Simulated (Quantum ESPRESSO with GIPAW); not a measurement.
# 19F: calculated shieldings against measured shifts

The shieldings are calculated: GIPAW with PBE, plane-wave PAW files from pslibrary 1.0.0 recipes, without spin-orbit coupling and without the macroscopic shape term, which differs by a few ppm between crystals (Quantum ESPRESSO with GIPAW, a patched development version). 

Measured isotropic shifts (zero at CFCl3) beside calculated shieldings:

| crystal | space group | site | geometry | measured δ (ppm) | σ_iso (ppm) | source |
| --- | --- | --- | --- | --- | --- | --- |
| CdF2 | Fm-3m | bound to Cd4 | as given | -190.7 | 332.1 | arXiv:1105.1645 (2011) |
| CaF2 | Fm-3m | bound to Ca4 | atoms relaxed | -108 | 212.3 | arXiv:1105.1645 (2011) |
| KF | Fm-3m | bound to K6 | atoms relaxed | -133.3 | 258.9 | arXiv:1105.1645 (2011) |
| LiF | Fm-3m | bound to Li6 | atoms relaxed | -204.3 | 361.9 | arXiv:1105.1645 (2011) |
| ZnF2 | P4_2/mnm | bound to Zn3 | atoms relaxed | -200.7 | 345.4 | arXiv:1105.1645 (2011) |
| BaF2 | Fm-3m | bound to Ba4 | atoms relaxed | -14.3 | 138.3 | arXiv:1105.1645 (2011) |
| NaF | Fm-3m | bound to Na6 | as given | -224.2 | 386.1 | arXiv:1105.1645 (2011) |

Q: Fit σ_iso against δ and judge the accuracy.

Least squares over all points gives σ = 105.2 − 1.208 δ. Shifts read back from the line scatter by 10 ppm r.m.s. over a range of 210 ppm. The misses (ppm): CdF2 +2.8, CaF2 +19.3, KF +6.0, LiF -8.3, ZnF2 +1.8, BaF2 -13.2, NaF -8.4. CaF2 is of another kind (F bound to cations with low empty d or f shells (Ca, Sc, Ti, La and kin; for O also their heavier kin), which semilocal functionals deshield too much). Without it σ = 115.6 − 1.167 δ, with a scatter of 6.9 ppm, and the points left out miss that line by +25 ppm. The slope has a standard error of 0.06: over these points differences of shielding come out too large, though single compounds at the ends of the range weigh much in that.

Measured cost of this study's runs, whether or not they are used above (PBE), on shared hosts:

| program | run | formula | atoms | k-mesh | cutoff | hardware | wall time |
| --- | --- | --- | --- | --- | --- | --- | --- |
| Quantum ESPRESSO's pw.x | SCF | NaF | 2 | 6×6×6 | 75 Ry | 1 thread of Intel Xeon at 2.80GHz (Skylake/Cascade Lake) | 72 s |
| Quantum ESPRESSO's gipaw.x | NMR shieldings | NaF | 2 | 6×6×6 | 75 Ry | 1 thread of Intel Xeon at 2.80GHz (Skylake/Cascade Lake) | 3.3 min |
| Quantum ESPRESSO's pw.x | SCF | BaF2 | 3 | 5×5×5 | 55 Ry | 4 MPI ranks of Arm Neoverse V1 | 7.4 s |
| Quantum ESPRESSO's gipaw.x | NMR shieldings | BaF2 | 3 | 5×5×5 | 55 Ry | 4 MPI ranks of Arm Neoverse V1 | 36 s |
| Quantum ESPRESSO's pw.x | SCF | ZnF2 | 6 | 5×5×7 | 55 Ry | 4 MPI ranks of Arm Neoverse V1 | 21 s |
| Quantum ESPRESSO's gipaw.x | NMR shieldings | ZnF2 | 6 | 5×5×7 | 55 Ry | 4 MPI ranks of Arm Neoverse V1 | 4.4 min |
| Quantum ESPRESSO's pw.x | SCF | LiF | 2 | 8×8×8 | 55 Ry | 4 MPI ranks of Arm Neoverse V1 | 1.9 s |
| Quantum ESPRESSO's gipaw.x | NMR shieldings | LiF | 2 | 8×8×8 | 55 Ry | 4 MPI ranks of Arm Neoverse V1 | 15 s |
| Quantum ESPRESSO's pw.x | SCF | KF | 2 | 5×5×5 | 55 Ry | 4 MPI ranks of Arm Neoverse V1 | 4.7 s |
| Quantum ESPRESSO's gipaw.x | NMR shieldings | KF | 2 | 5×5×5 | 55 Ry | 4 MPI ranks of Arm Neoverse V1 | 18 s |
| Quantum ESPRESSO's pw.x | SCF | CaF2 | 3 | 5×5×5 | 55 Ry | 4 MPI ranks of Arm Neoverse V1 | 6.5 s |
| Quantum ESPRESSO's gipaw.x | NMR shieldings | CaF2 | 3 | 5×5×5 | 55 Ry | 4 MPI ranks of Arm Neoverse V1 | 34 s |
| Quantum ESPRESSO's pw.x | SCF | CdF2 | 3 | 5×5×5 | 55 Ry | 2 MPI ranks of Arm Neoverse V2 | 11 s |
| Quantum ESPRESSO's gipaw.x | NMR shieldings | CdF2 | 3 | 5×5×5 | 55 Ry | 2 MPI ranks of Arm Neoverse V2 | 52 s |

Each time is that of one step. Some steps read the files of earlier runs, which need not all be listed here.

[Hosts, paths, dates, database ids (printed as entryN), source tags and the programs' standing remarks are cut or masked in the printed files.]

[This study's Quantum ESPRESSO runs used a patched development version (8.0dev).]
